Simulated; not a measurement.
## Si_C (site 2) (+2) in a 108-atom cell of SiC (P6_3mc)

Aim: the structure, spin and electronic states of Si_C (site 2) in SiC (P6_3mc) with charge +2. The model is a cell of 108 host atoms with 1 C taken out and 1 Si put in.

Method: plane-wave PAW DFT, r2SCAN; relaxation and single points of a defect supercell at fixed charge in a uniform background.

### Step 1. The structure

The cell holds 108 atoms: 55 Si and 53 C. Cell: a = 9.236 Å, b = 9.236 Å, c = 15.108 Å, α = 90.0°, β = 90.0°, γ = 120.0°. It derives from SiC (space group P6_3mc). Nearest the centre at fractional (0.667, 0.667, 0.374): Si104 at 0.00 Å, Si62 at 1.88 Å, Si98 at 1.88 Å, Si50 at 1.88 Å, Si101 at 1.89 Å, C70 at 3.08 Å, C106 at 3.08 Å, C58 at 3.08 Å. The cell carries charge +2.

The host's dielectric constants go in as inputs: (7.09, 7.09, 7.35) for the electrons alone, (10.43, 10.43, 10.95) with the ions, computed on the host (DFPT, PBEsol, on the r2SCAN cell), and a cell off the functional's own equilibrium shifts the ionic part.

The cell's shortest repeat is 9.2 Å.

The run is spin-polarised, with the moment locked to 2 μB.

### Step 2. Geometry, r2SCAN

Random displacements of about 0.05 Å break the site symmetry at the start, so that the relaxation can reach a distorted minimum if there is one. Forces are taken at one point at (¼, ¼, ¼). The cell holds 2 electrons fewer than the neutral one, with a uniform background that keeps it neutral on the whole. The moment is locked at 2 μB to get this spin state; other moments, where tried, are runs of their own.

Contents of qp2_M2.relax/input.yaml:

```yaml
crystal:
  lattice:
    - [9.23599493, 0.0, 0.0]
    - [-4.61799746, 7.99860624, 0.0]
    - [0.0, 0.0, 15.1078644]
  atoms:
    - { symbol: Si, position: [0.11111111, 0.22222222, 0.8329854] }
    - { symbol: Si, position: [0.22222222, 0.11111111, 0.3329854] }
[... 2 atom lines left out ...]
    - { symbol: Si, position: [0.0, 0.0, 0.49972248] }
[... 2 atom lines left out ...]
    - { symbol: C, position: [0.0, 0.0, 0.37436694] }
[... 5 atom lines left out ...]
    - { symbol: Si, position: [0.22222222, 0.44444444, 0.3329854] }
[... 7 atom lines left out ...]
    - { symbol: C, position: [0.22222222, 0.44444444, 0.20799668] }
    - { symbol: C, position: [0.22222222, 0.44444444, 0.54152848] }
[... 2 atom lines left out ...]
    - { symbol: Si, position: [0.22222222, 0.77777778, 0.3329854] }
[... 1 atom line left out ...]
    - { symbol: Si, position: [0.11111111, 0.88888889, 0.16650102] }
    - { symbol: Si, position: [0.0, 0.66666667, 0.49972248] }
[... 2 atom lines left out ...]
    - { symbol: C, position: [0.0, 0.66666667, 0.37436694] }
[... 1 atom line left out ...]
    - { symbol: C, position: [0.22222222, 0.77777778, 0.20799668] }
[... 3 atom lines left out ...]
    - { symbol: Si, position: [0.55555556, 0.11111111, 0.3329854] }
[... 1 atom line left out ...]
    - { symbol: Si, position: [0.44444444, 0.22222222, 0.16650102] }
[... 9 atom lines left out ...]
    - { symbol: Si, position: [0.55555556, 0.44444444, 0.3329854] }
    - { symbol: Si, position: [0.55555556, 0.44444444, 0.66650102] }
    - { symbol: Si, position: [0.44444444, 0.55555556, 0.16650102] }
    - { symbol: Si, position: [0.33333333, 0.33333333, 0.49972248] }
[... 2 atom lines left out ...]
    - { symbol: C, position: [0.33333333, 0.33333333, 0.37436694] }
[... 1 atom line left out ...]
    - { symbol: C, position: [0.55555556, 0.44444444, 0.20799668] }
    - { symbol: C, position: [0.55555556, 0.44444444, 0.54152848] }
[... 2 atom lines left out ...]
    - { symbol: Si, position: [0.55555556, 0.77777778, 0.3329854] }
    - { symbol: Si, position: [0.55555556, 0.77777778, 0.66650102] }
    - { symbol: Si, position: [0.44444444, 0.88888889, 0.16650102] }
    - { symbol: Si, position: [0.33333333, 0.66666667, 0.49972248] }
[... 2 atom lines left out ...]
    - { symbol: C, position: [0.33333333, 0.66666667, 0.37436694] }
[... 1 atom line left out ...]
    - { symbol: C, position: [0.55555556, 0.77777778, 0.20799668] }
    - { symbol: C, position: [0.55555556, 0.77777778, 0.54152848] }
[... 2 atom lines left out ...]
    - { symbol: Si, position: [0.88888889, 0.11111111, 0.3329854] }
[... 2 atom lines left out ...]
    - { symbol: Si, position: [0.66666667, 0.0, 0.49972248] }
[... 2 atom lines left out ...]
    - { symbol: C, position: [0.66666667, 0.0, 0.37436694] }
[... 1 atom line left out ...]
    - { symbol: C, position: [0.88888889, 0.11111111, 0.20799668] }
    - { symbol: C, position: [0.88888889, 0.11111111, 0.54152848] }
[... 2 atom lines left out ...]
    - { symbol: Si, position: [0.88888889, 0.44444444, 0.3329854] }
[... 1 atom line left out ...]
    - { symbol: Si, position: [0.77777778, 0.55555556, 0.16650102] }
    - { symbol: Si, position: [0.66666667, 0.33333333, 0.49972248] }
[... 2 atom lines left out ...]
    - { symbol: C, position: [0.66666667, 0.33333333, 0.37436694] }
[... 1 atom line left out ...]
    - { symbol: C, position: [0.88888889, 0.44444444, 0.20799668] }
    - { symbol: C, position: [0.88888889, 0.44444444, 0.54152848] }
[... 2 atom lines left out ...]
    - { symbol: Si, position: [0.88888889, 0.77777778, 0.3329854] }
    - { symbol: Si, position: [0.88888889, 0.77777778, 0.66650102] }
    - { symbol: Si, position: [0.77777778, 0.88888889, 0.16650102] }
    - { symbol: Si, position: [0.66666667, 0.66666667, 0.49972248] }
[... 2 atom lines left out ...]
    - { symbol: Si, position: [0.66666667, 0.66666667, 0.37436694] }
[... 1 atom line left out ...]
    - { symbol: C, position: [0.88888889, 0.77777778, 0.20799668] }
    - { symbol: C, position: [0.88888889, 0.77777778, 0.54152848] }
    - { symbol: C, position: [0.77777778, 0.88888889, 0.04152848] }
  host:
    repeats: [3, 3, 1]
    atoms:
      - { symbol: Si, position: [0.33333333, 0.66666667, 0.8329854] }
      - { symbol: Si, position: [0.66666667, 0.33333333, 0.3329854] }
      # ... 10 more atoms of the perfect host
total_charge: 2
basis:
  ecutwfc: 500
  xc_grid: 2
hamiltonian:
  xc: r2scan
  pseudopotentials: { kind: paw, paw: { folder: soft_1 } }
kpoints:
  mp_grid: { grid: [1, 1, 1], shift: [0.25, 0.25, 0.25] }
magnetization:
  spin_polarized: true
  initial_magnetization: 2
  spin_locking: { lock_magnetization: hard }
scf:
  occupations: { method: fixed }
  max_iter: 100
output:
  forces: true
  charged_corrections:
    epsilon: [7.09, 7.09, 7.35]
    static_epsilon: [10.43, 10.43, 10.95]
    defect_position: [0.666667, 0.666667, 0.374367]
relax:
  f_tol: 0.02
  max_steps: 80
  random_displacement: { amplitude: 0.05, seed: 251 }
checkpoint:
  write: "../qp2_M2.relax.run"
  compress: false
  write_wavefunctions: true
  write_every: 100000
```

Run with:

```bash
$ dft run input.yaml --threads 8 --pin off --max-ram 15073MiB --backend cpu --events-out ev --progress --plain --runs-dir out
```

Numbers of over 12 decimals in the logs are rounded to 6 here.

The program printed:

```text
[... repeated set-up lines and file paths are left out, and long positions are rounded to six places ...]
Warning: This run holds its total moment fixed (magnetization.spin_locking.lock_magnetization: hard) and mixes its density by anderson or broyden (scf.mixing.algorithm, typed or taken by auto). [...]
Engine: dft, aarch64-unknown-linux-gnu
Pseudopotentials: kind: paw
Pseudopotential: Si, paw, valence charge 4, recommended cutoff 500 eV (meta_gga), soft_1/Si.paw
Pseudopotential: C, paw, valence charge 4, recommended cutoff 500 eV (meta_gga), soft_1/C.paw
Functional definition: r2SCAN
  parameter k0 = 0.174
  parameter k1 = 0.065
  parameter a1 = 4.9479
  exchange = r2scan_x(k0 = k0, k1 = k1, a1 = a1)
  correlation = r2scan_c
Crystal: 108 atoms, lattice volume = 1116.095 Å³
Basis set: ecut = 500 eV, 28399 PW (Γ), exchange–correlation on 144×144×240 points (8 copies of the dense FFT grid, shifted against one another)
Bands: 324, of which v1, the nominal top of the filled ones, is band 215 counted from 1 (214 counted from 0)
Symmetry: 1 space group operations
k-points: 1
Non-local potential: Si, projectors of the file, l = 0: 2, l = 1: 2, l = 2: 1
Non-local potential: C, projectors of the file, l = 0: 2, l = 1: 2, l = 2: 1
PAW form: soft (Blöchl's): semilocal exchange-correlation on the pseudo side does not see the compensation charge
PAW frozen core: Si, regenerated for the run's functional (the file was generated under x = pbe(κ = 0.804, μ = 0.219515), c = pbe(β = 0.066725))
PAW frozen core: C, regenerated for the run's functional (the file was generated under x = pbe(κ = 0.804, μ = 0.219515), c = pbe(β = 0.066725))
PAW one-centre angular grid: Si, 302 points (default); XC on 160 Gauss nodes
PAW one-centre angular grid: C, 302 points (default); XC on 219 of its mesh's 2255 points in the sphere
Initial density: superposition of atomic densities (chi_scale 0.1, normalization cell)
Starting moments: Σ|m| = 2 μB on 108 of 108 sites
Initial wavefunctions: pseudopotential atomic-orbital guess
Functional: x = r2scan, c = r2scan; τ floored in thin density (d = 2e-4 eV/Å³)
SCF iter   1: F=—  HF=-48600.283353 eV  |F-HF|=—  |Δ(HF+E_count)|=         —  Δρ=7.25e-2 (↑7.25e-2 ↓7.11e-2)  dr2=2.84e2  dr2_τ=7.25e0  dr2_m=2.57e-2  M=2.000 μB ∫|m|=2.002 μB  β_m=1.20  ethr=3.10e-3  ⟨swp⟩=5.0  Hψ=2224  notcnv=0  defer=210
preconditioner: auto → Resta (q_TF=auto, 2.327 Å⁻¹)  ε∞=3.9  [insulator: Δε(μ)=0.066 eV  Ē_g=13.607 eV  n_scr=244 (ndim 8)  ℏωp=23.0 eV  f_vac=0.000  ε∞_Penn≈3.9]
spin=Collinear: Resta preconditioning applied to the charge; magnetization (m = ρ↑ − ρ↓) channel mixes plain (no charge-response kernel on spin).
SCF iter   2: F=—  HF=-48544.124409 eV  |F-HF|=—  |Δ(HF+E_count)|=    5.62e1  Δρ=4.20e-2 (↑4.20e-2 ↓4.16e-2)  dr2=9.28e1  dr2_τ=3.92e-1  dr2_m=6.85e-3  M=2.000 μB ∫|m|=2.262 μB  β_m=1.20  ethr=3.10e-3  ⟨swp⟩=3.0  Hψ=1104  notcnv=0  defer=214  κ⁻¹=1.0e0(r=1)
SCF iter   3: F=—  HF=-48526.883665 eV  |F-HF|=—  |Δ(HF+E_count)|=    1.72e1  Δρ=1.59e-2 (↑1.59e-2 ↓1.59e-2)  dr2=8.23e0  dr2_τ=3.55e-2  dr2_m=6.51e-3  M=2.000 μB ∫|m|=2.421 μB  β_m=1.20  ethr=3.10e-3  ⟨swp⟩=3.0  Hψ=886  notcnv=0  defer=214  κ⁻¹=6.4e-2(r=2)
SCF iter   4: F=—  HF=-48527.575345 eV  |F-HF|=—  |Δ(HF+E_count)|=   6.92e-1  Δρ=1.03e-2 (↑1.03e-2 ↓1.03e-2)  dr2=2.80e0  dr2_τ=1.46e-2  dr2_m=9.31e-4  M=2.000 μB ∫|m|=2.340 μB  β_m=1.20  ethr=1.91e-3  ⟨swp⟩=3.0  Hψ=999  notcnv=0  defer=214  κ⁻¹=4.5e-3(r=3)
SCF iter   5: F=—  HF=-48527.978162 eV  |F-HF|=—  |Δ(HF+E_count)|=   4.03e-1  Δρ=2.14e-3 (↑2.06e-3 ↓2.14e-3)  dr2=1.46e-1  dr2_τ=1.68e-3  dr2_m=2.59e-3  M=2.000 μB ∫|m|=2.261 μB  β_m=1.20  ethr=6.52e-4  ⟨swp⟩=3.5  Hψ=846  notcnv=0  defer=214  κ⁻¹=1.0e-3(r=4)
SCF iter   6: F=—  HF=-48528.014662 eV  |F-HF|=—  |Δ(HF+E_count)|=   3.65e-2  Δρ=9.59e-4 (↑9.00e-4 ↓9.59e-4)  dr2=4.46e-2  dr2_τ=2.02e-4  dr2_m=5.37e-4  M=2.000 μB ∫|m|=2.274 μB  β_m=1.20  ethr=3.40e-5  ⟨swp⟩=3.0  Hψ=876  notcnv=0  defer=214  κ⁻¹=1.1e-4(r=5)
SCF iter   7: F=—  HF=-48528.016370 eV  |F-HF|=—  |Δ(HF+E_count)|=   1.71e-3  Δρ=4.77e-4 (↑4.57e-4 ↓4.77e-4)  dr2=6.68e-3  dr2_τ=6.88e-5  dr2_m=2.78e-4  M=2.000 μB ∫|m|=2.293 μB  β_m=1.20  ethr=1.04e-5  ⟨swp⟩=3.5  Hψ=778  notcnv=0  defer=214  κ⁻¹=2.5e-5(r=6)
SCF iter   8: F=—  HF=-48528.017434 eV  |F-HF|=—  |Δ(HF+E_count)|=   1.06e-3  Δρ=2.84e-4 (↑2.80e-4 ↓2.84e-4)  dr2=2.56e-3  dr2_τ=1.53e-5  dr2_m=5.76e-5  M=2.000 μB ∫|m|=2.290 μB  β_m=1.20  ethr=1.55e-6  ⟨swp⟩=2.5  Hψ=1015  notcnv=0  defer=214  κ⁻¹=9.7e-6(r=7)
SCF iter   9: F=—  HF=-48528.018083 eV  |F-HF|=—  |Δ(HF+E_count)|=   6.49e-4  Δρ=1.51e-4 (↑1.48e-4 ↓1.51e-4)  dr2=6.95e-4  dr2_τ=3.84e-6  dr2_m=3.14e-6  M=2.000 μB ∫|m|=2.287 μB  β_m=1.20  ethr=5.94e-7  ⟨swp⟩=2.5  Hψ=822  notcnv=0  defer=214  κ⁻¹=1.6e-6(r=8)
SCF iter  10: F=—  HF=-48528.018304 eV  |F-HF|=—  |Δ(HF+E_count)|=   2.21e-4  Δρ=6.10e-5 (↑6.10e-5 ↓5.61e-5)  dr2=8.74e-5  dr2_τ=1.18e-6  dr2_m=2.90e-6  M=2.000 μB ∫|m|=2.286 μB  β_m=1.20  ethr=1.62e-7  ⟨swp⟩=2.5  Hψ=872  notcnv=0  defer=214  κ⁻¹=1.8e-6(r=8)
SCF iter  11: F=—  HF=-48528.018356 eV  |F-HF|=—  |Δ(HF+E_count)|=   5.25e-5  Δρ=2.34e-5 (↑2.13e-5 ↓2.34e-5)  dr2=1.99e-5  dr2_τ=9.83e-8  dr2_m=6.40e-7  M=2.000 μB ∫|m|=2.286 μB  β_m=1.20  ethr=2.03e-8  ⟨swp⟩=2.0  Hψ=872  notcnv=0  defer=214  κ⁻¹=4.9e-6(r=8)
SCF iter  12: F=—  HF=-48528.018360 eV  |F-HF|=—  |Δ(HF+E_count)|=   3.73e-6  Δρ=1.16e-5 (↑1.06e-5 ↓1.16e-5)  dr2=5.96e-6  dr2_τ=2.74e-8  dr2_m=7.21e-8  M=2.000 μB ∫|m|=2.287 μB  β_m=1.20  ethr=2.33e-9  ⟨swp⟩=4.0  Hψ=1674  notcnv=0  κ⁻¹=1.9e-6(r=8)
SCF iter  13: F=-48528.018360 eV  HF=-48528.018360 eV  |F-HF|=1.08e-7  |Δ(HF+E_count)|=   1.28e-8  Δρ=5.67e-6 (↑5.67e-6 ↓5.49e-6)  dr2=9.91e-7  dr2_τ=7.21e-9  dr2_m=3.77e-8  M=2.000 μB ∫|m|=2.287 μB  ethr=1.39e-9  ⟨swp⟩=3.0  Hψ=1429  notcnv=0
SCF 1 converged in 13 iterations: F = -48528.018360 eV  dr2 = 9.91e-7
  greatest PAW one-centre occupation: 0.796 electrons in one spin orbital (limit 2), on the Si atom at site 103 (counted from 0), in its partial waves of l = 0
relax step   1: F+E_penalty+E_count = -48528.01836014 eV  Δ(F+E_penalty+E_count) = +0.000e0 eV  max|allowed force component| = 1.254e1 eV/Å  Δτ_max = 0.0000 Å  (13 SCF iters, dr2 threshold 1.00e-5 eV, accepted)
[... the SCF cycles and remarks between the steps are left out from here to the last step ...]
relax step   2: F+E_penalty+E_count = -48535.95589997 eV  Δ(F+E_penalty+E_count) = -7.938e0 eV  max|allowed force component| = 3.794e0 eV/Å  Δτ_max = 0.1949 Å  (9 SCF iters, dr2 threshold 1.00e-4 eV, accepted)
[...]
SCF iter   1: F=—  HF=-48538.468347 eV  |F-HF|=—  |Δ(HF+E_count)|=         —  Δρ=3.87e-5 (↑3.73e-5 ↓3.87e-5)  dr2=6.75e-5  dr2_τ=1.12e-5  dr2_m=5.10e-7  M=2.000 μB ∫|m|=2.207 μB  β_m=1.20  ethr=1.99e-7  ⟨swp⟩=4.0  Hψ=1210  notcnv=0  defer=214
SCF iter   2: F=—  HF=-48538.467902 eV  |F-HF|=—  |Δ(HF+E_count)|=   4.45e-4  Δρ=2.78e-5 (↑2.73e-5 ↓2.78e-5)  dr2=3.39e-5  dr2_τ=3.65e-8  dr2_m=1.86e-8  M=2.000 μB ∫|m|=2.207 μB  β_m=1.20  ethr=1.57e-8  ⟨swp⟩=2.5  Hψ=950  notcnv=0  defer=212  κ⁻¹=1.0e0(r=1)
SCF iter   3: F=—  HF=-48538.467896 eV  |F-HF|=—  |Δ(HF+E_count)|=   6.12e-6  Δρ=1.31e-5 (↑1.31e-5 ↓1.28e-5)  dr2=6.93e-6  dr2_τ=1.43e-8  dr2_m=1.18e-8  M=2.000 μB ∫|m|=2.208 μB  β_m=1.20  ethr=7.88e-9  ⟨swp⟩=2.0  Hψ=766  notcnv=0  defer=212  κ⁻¹=2.5e-1(r=2)
SCF iter   4: F=—  HF=-48538.467895 eV  |F-HF|=—  |Δ(HF+E_count)|=   7.63e-7  Δρ=5.48e-6 (↑5.44e-6 ↓5.48e-6)  dr2=1.52e-6  dr2_τ=3.10e-9  dr2_m=3.83e-9  M=2.000 μB ∫|m|=2.208 μB  β_m=1.20  ethr=1.61e-9  ⟨swp⟩=2.5  Hψ=811  notcnv=0  defer=212  κ⁻¹=1.8e-2(r=3)
SCF iter   5: F=—  HF=-48538.467895 eV  |F-HF|=—  |Δ(HF+E_count)|=   1.77e-8  Δρ=2.18e-6 (↑2.18e-6 ↓2.11e-6)  dr2=1.51e-7  dr2_τ=8.20e-10  dr2_m=2.70e-9  M=2.000 μB ∫|m|=2.207 μB  β_m=1.20  ethr=3.55e-10  ⟨swp⟩=2.0  Hψ=766  notcnv=0  defer=212  κ⁻¹=2.1e-3(r=4)
SCF iter   6: F=-48538.467895 eV  HF=-48538.467895 eV  |F-HF|=3.27e-9  |Δ(HF+E_count)|=   3.56e-8  Δρ=1.22e-6 (↑1.22e-6 ↓1.22e-6)  dr2=4.89e-8  dr2_τ=1.96e-10  dr2_m=2.37e-10  M=2.000 μB ∫|m|=2.207 μB  ethr=2.33e-11  ⟨swp⟩=4.0  Hψ=1834  notcnv=0
SCF 7 converged in 6 iterations: F = -48538.467895 eV  dr2 = 4.89e-8
relax step   7: F+E_penalty+E_count = -48538.46789514 eV  Δ(F+E_penalty+E_count) = -9.613e-5 eV  max|allowed force component| = 6.673e-3 eV/Å  Δτ_max = 0.0015 Å  (6 SCF iters, accepted)
NSCF: frozen V_eff on 1 k-points
the band table was solved once a step of the walk had ended and its energy, with any forces and stress, was formed, with the checks that follow a solve (3503 applications of the Hamiltonian). They found nothing against the state; [...]
iter 1 solved again at ethr=1.14e-11 eV; its pass at ethr=3.10e-3 eV (dr2=4.88e-8 eV) is discarded
SCF iter   1: F=—  HF=-48538.467895 eV  |F-HF|=—  |Δ(HF+E_count)|=         —  Δρ=1.22e-6 (↑1.22e-6 ↓1.22e-6)  dr2=4.89e-8  dr2_τ=1.96e-10  dr2_m=2.37e-10  M=2.000 μB ∫|m|=2.207 μB  β_m=1.20  ethr=1.14e-11  ⟨swp⟩=1.0  Hψ=1800  notcnv=0
SCF iter   2: F=-48538.467895 eV  HF=-48538.467895 eV  |F-HF|=5.43e-9  |Δ(HF+E_count)|=   4.98e-9  Δρ=9.05e-7 (↑9.03e-7 ↓9.05e-7)  dr2=2.51e-8  dr2_τ=1.12e-10  dr2_m=3.09e-11  M=2.000 μB ∫|m|=2.207 μB  ethr=1.14e-11  ⟨swp⟩=3.0  Hψ=1410  notcnv=0
SCF 8 converged in 2 iterations: F = -48538.467895 eV  dr2 = 2.51e-8
NSCF: frozen V_eff on 1 k-points
the band table was solved once a step of the walk had ended and its energy, with any forces and stress, was formed, with the checks that follow a solve (2114 applications of the Hamiltonian). They found nothing against the state; [...]
SCF converged after 2 iterations
Stability not checked: this state was not tested for a lower state beside it, because the mixer in use, unlike msr1, does not test its closes by its own steps (another_mixer; see scf.mixing.algorithm and scf.lower_state_search)
Magnetization: 2.0000 μB (216.0000 up, 214.0000 down)
Absolute magnetization: 2.2124 μB (∫|ρ↑−ρ↓|, with the PAW one-centre terms)
Spin contamination: 0.0060 ħ² per cell (⟨S²⟩ above its minimum at these occupations)
Per-site moments (μB) at R_I (Å): [(3.976894861119256e-5, 0.775085), (0.00191384, 0.764103), (-0.000355905, 0.774423), [... 105 left out ...]
Free energy (F): -48538.467895 eV
Harris-Foulkes:  -48538.467895 eV  (|F-HF|=5.43e-9)
Internal energy: -48538.467895 eV  (E = F + TS)
E sigma→0 (E₀):  -48538.467895 eV
Fermi energy:    9.320693 (↑ 9.320693, ↓ 9.173779) eV
--- Per-component energies (eV) ---
  E_band       = 1385.447725
  E_kinetic    = 7147.868585
  E_local      = -5100.104644  (includes V_loc(G=0)·N_el)
  E_nonlocal   = 2382.364889
  E_hartree    = 1744.556471
  E_xc         = -5470.238781
  E_vxc        = -6329.250126  (∫ρ·V_xc dr)
  E_paw        = -33891.014956  (= ΣΔE_a)
  E_vpaw       = -498.098563  (= ΣTr[D̂ρ^β])
  E_aug_tail   = 0.000818  (compensation charges beyond the density's cutoff)
  E_vtau       = 293.553235  (kinetic-family band-sum trace: ∫τ·v_τ [+ j·A + Jᵃ·Aᵃ] dr)
  E_ewald      = -15346.383440
  E_core_change = -5.516836  (= ΣΔE_core)
  E_smearing   = -0.000000  (= −TS)
  E_closure    = 0.000000  (closes the sum)
  E_deformation_potential = 36.393836  (in the stress; not in F)
  Σ components = -48538.467895   (vs F -48538.467895, Δ=0.00e0)
--- Forces (eV/Å), atoms counted from 1 ---
  atom   1  Si    -0.00074155     0.00041759    -0.00232476
  atom   2  Si     0.00077947     0.00213043    -0.00048280
  [... 47 atoms left out ...]
  atom  50  Si     0.00184893     0.00170189    -0.00143015
  [... 7 atoms left out ...]
  atom  58  C     -0.00078668    -0.00176437    -0.00170931
  [... 3 atoms left out ...]
  atom  62  Si     0.00386173    -0.00016140    -0.00051024
  [... 5 atoms left out ...]
  atom  68  C     -0.00137781    -0.00151057    -0.00007937
  [... 1 atom left out ...]
  atom  70  C     -0.00092860    -0.00045699    -0.00178798
  [... 9 atoms left out ...]
  atom  80  C     -0.00031648     0.00102603    -0.00021884
  [... 17 atoms left out ...]
  atom  98  Si     0.00294599     0.00288146    -0.00176148
  [... 2 atoms left out ...]
  atom 101  Si     0.00288399    -0.00095639    -0.00646894
  [... 2 atoms left out ...]
  atom 104  Si    -0.00666919    -0.00076823     0.00537069
  [... 1 atom left out ...]
  atom 106  C     -0.00132812    -0.00171393    -0.00106170
  [... 2 atoms left out ...]
  max |Σ_I F_I| component: 3.92e-2 eV/Å
--- Charged-cell corrections in eV (Makov–Payne, q = +2.000 e, ε = [10.430, 10.430, 10.950]) ---
  F (periodic)     = -48538.467895  (uncorrected; the corrections below are reported, never added to it)
  E_corr1          = +0.666091  (monopole, q²α_M/2ε̄L, of the cell on which ε is isotropic)
  F Makov-Payne    = -48537.801804  (F + E_corr1; no measured alignment; for a localised charge, not one spread in a band: unchecked)
  no potential alignment in this run, which stands beside a crystal: run the host's input off dft write-host-input, and read the two finished runs by dft place-levels (neither reads a slab, a wire or a sheet, whose cell leaves a vacuum)
--- Band table (eV) ---
  k-point 0 ↑: bands = ["-6.4385", "-6.1127", "-5.9713", "-5.9103", [... 316 left out ...] "18.1555", "18.2014", "18.2295", "18.2572"]
  k-point 0 ↓: bands = ["-6.4071", "-6.0918", "-5.9399", "-5.8747", [... 316 left out ...] "18.1782", "18.2310", "18.2520", "18.2820"]
--- Relaxed structure (7 steps of the walk, 6 accepted, 0 SCFs on fresh bases) ---
  F+E_penalty+E_count = -48538.46789514 eV   max|allowed force component| = 6.673e-3 eV/Å
  atoms:
    - { symbol: Si, position: [0.111644, 0.222127, 0.832674] }
    - { symbol: Si, position: [0.221902, 0.111886, 0.331751] }
    [... 47 atoms left out ...]
    - { symbol: Si, position: [0.534753, 0.412289, 0.325316] }
    [... 7 atoms left out ...]
    - { symbol: C, position: [0.552440, 0.440550, 0.203357] }
    [... 3 atoms left out ...]
    - { symbol: Si, position: [0.536934, 0.796550, 0.324279] }
    [... 5 atoms left out ...]
    - { symbol: C, position: [0.328646, 0.666557, 0.374705] }
    [... 1 atom left out ...]
    - { symbol: C, position: [0.553963, 0.779201, 0.203704] }
    [... 9 atoms left out ...]
    - { symbol: C, position: [0.667032, 0.004935, 0.374689] }
    [... 17 atoms left out ...]
    - { symbol: Si, position: [0.921984, 0.798995, 0.325923] }
    [... 2 atoms left out ...]
    - { symbol: Si, position: [0.668089, 0.667841, 0.521788] }
    [... 2 atoms left out ...]
    - { symbol: Si, position: [0.666503, 0.666399, 0.374837] }
    [... 1 atom left out ...]
    - { symbol: C, position: [0.891804, 0.780327, 0.203854] }
    [... 2 atoms left out ...]
```

It took 5.1 min on 8 threads of Arm Neoverse V1, shared host; peak memory 5.4 GiB; 39 min of CPU time.

(Part 1 of 2 ends here.)

[Logs are printed without paths, hosts, clocks, repeated set-up lines and the standing remarks that a program may print on its own settings, such as how far it seeks lower states.]

[Hosts, paths, dates, database ids (printed as entryN), source tags and the programs' standing remarks are cut or masked in the printed files.]

[A defect's name tells the site on which it was built; relaxed atoms can leave that site.]

[For some hosts the program warned that the k-mesh of the response run may be too coarse for force constants and the static dielectric constant; such warnings are not shown here.]
